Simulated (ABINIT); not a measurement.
MgO (P6_3mc), treated twice.

Symmetry: P6_3mc, No. 186, hexagonal system. The conventional cell has a = 3.308 Å, b = 3.308 Å, c = 4.983 Å, α = 90.00°, β = 90.00°, γ = 120.00°. Mg has 4 O at 1.97 to 1.99 Å nearest. O has 4 Mg at 1.97 to 1.99 Å nearest. Farther neighbours and most contacts between anions are not listed.

```xyz
4
Lattice="3.3078 0.0000 0.0000 -1.6539 2.8646 0.0000 0.0000 0.0000 4.9829" Properties=species:S:1:pos:R:3 pbc="T T T"
Mg    0.0000    1.9098    0.0108
Mg    1.6539    0.9549    2.5022
O     0.0000    1.9098    2.0053
O     1.6539    0.9549    4.4968
```

The cell and positions are those that the Materials Project relaxed with its own functionals (PBE, PBE+U or r2SCAN), kept fixed. This is not the form that MgO usually takes at ambient conditions.

The first (ABINIT, G0W0 on PBEsol, norm-conserving files, 3×3×4 mesh, 178 bands, screening to 179.6 eV, Godby-Needs plasmon pole) moved the gap on the mesh from 3.36 eV to 5.39 eV.

**Question.** What gap does the second give (ABINIT, G0W0 on PBEsol, norm-conserving files, 3×3×4 mesh, 178 bands, screening to 179.6 eV, contour deformation)?

5.38 eV, that is −0.01 eV from the first. These two treatments agree here; that need not hold for other pole counts or grids.

The 3×3×4 mesh is coarse for this cell, which bears on the long-range parts of exchange and screening.

Wall times in the study that this comes from, which may hold more runs than are used here (ABINIT, PBEsol, MgO, 4 atoms, cutoff 38 Ha), all on 4 MPI ranks of Arm Neoverse V2, shared host:

| run | k-mesh | bands | screening cutoff | frequencies | wall time |
| --- | --- | --- | --- | --- | --- |
| SCF | 6×6×4 | – | – | – | 17 s |
| states at fixed density | 3×3×4 | 186 | – | – | 1.7 min |
| screening | 3×3×4 | 178 | 6.6 Ha | plasmon pole | 53 s |
| G0W0 self-energy | 3×3×4 | 178 | 6.6 Ha | plasmon pole | 5.8 min |
| screening | 3×3×4 | 178 | 6.6 Ha | – | 87 s |
| G0W0 self-energy | 3×3×4 | 178 | 6.6 Ha | contour deformation | 3.6 min |

Each time is that of one step. Some steps read the files of earlier runs, which need not all be listed here.

[Paths, hosts, dates, memory and timing lines, banners, echoed tables and standing remarks are left out of the program output.]

[Logs are printed without paths, hosts, clocks, repeated set-up lines and the standing remarks that a program may print on its own settings, such as how far it seeks lower states.]

[Runs of the session that timed out or met a known fault of the program may be left out.]

[Hosts, paths, dates, database ids (printed as entryN), source tags and the programs' standing remarks are cut or masked in the printed files.]

[G0W0 gaps are taken among the corrected bands and points alone; a level outside them can change the order at an edge.]

[Where the unnamed code stands beside ABINIT at settings called matched, ABINIT's density can come from a denser mesh and the files from another edition; pairs whose starting gaps differed by over 0.03 eV were left out, so agreement reads better than it is.]
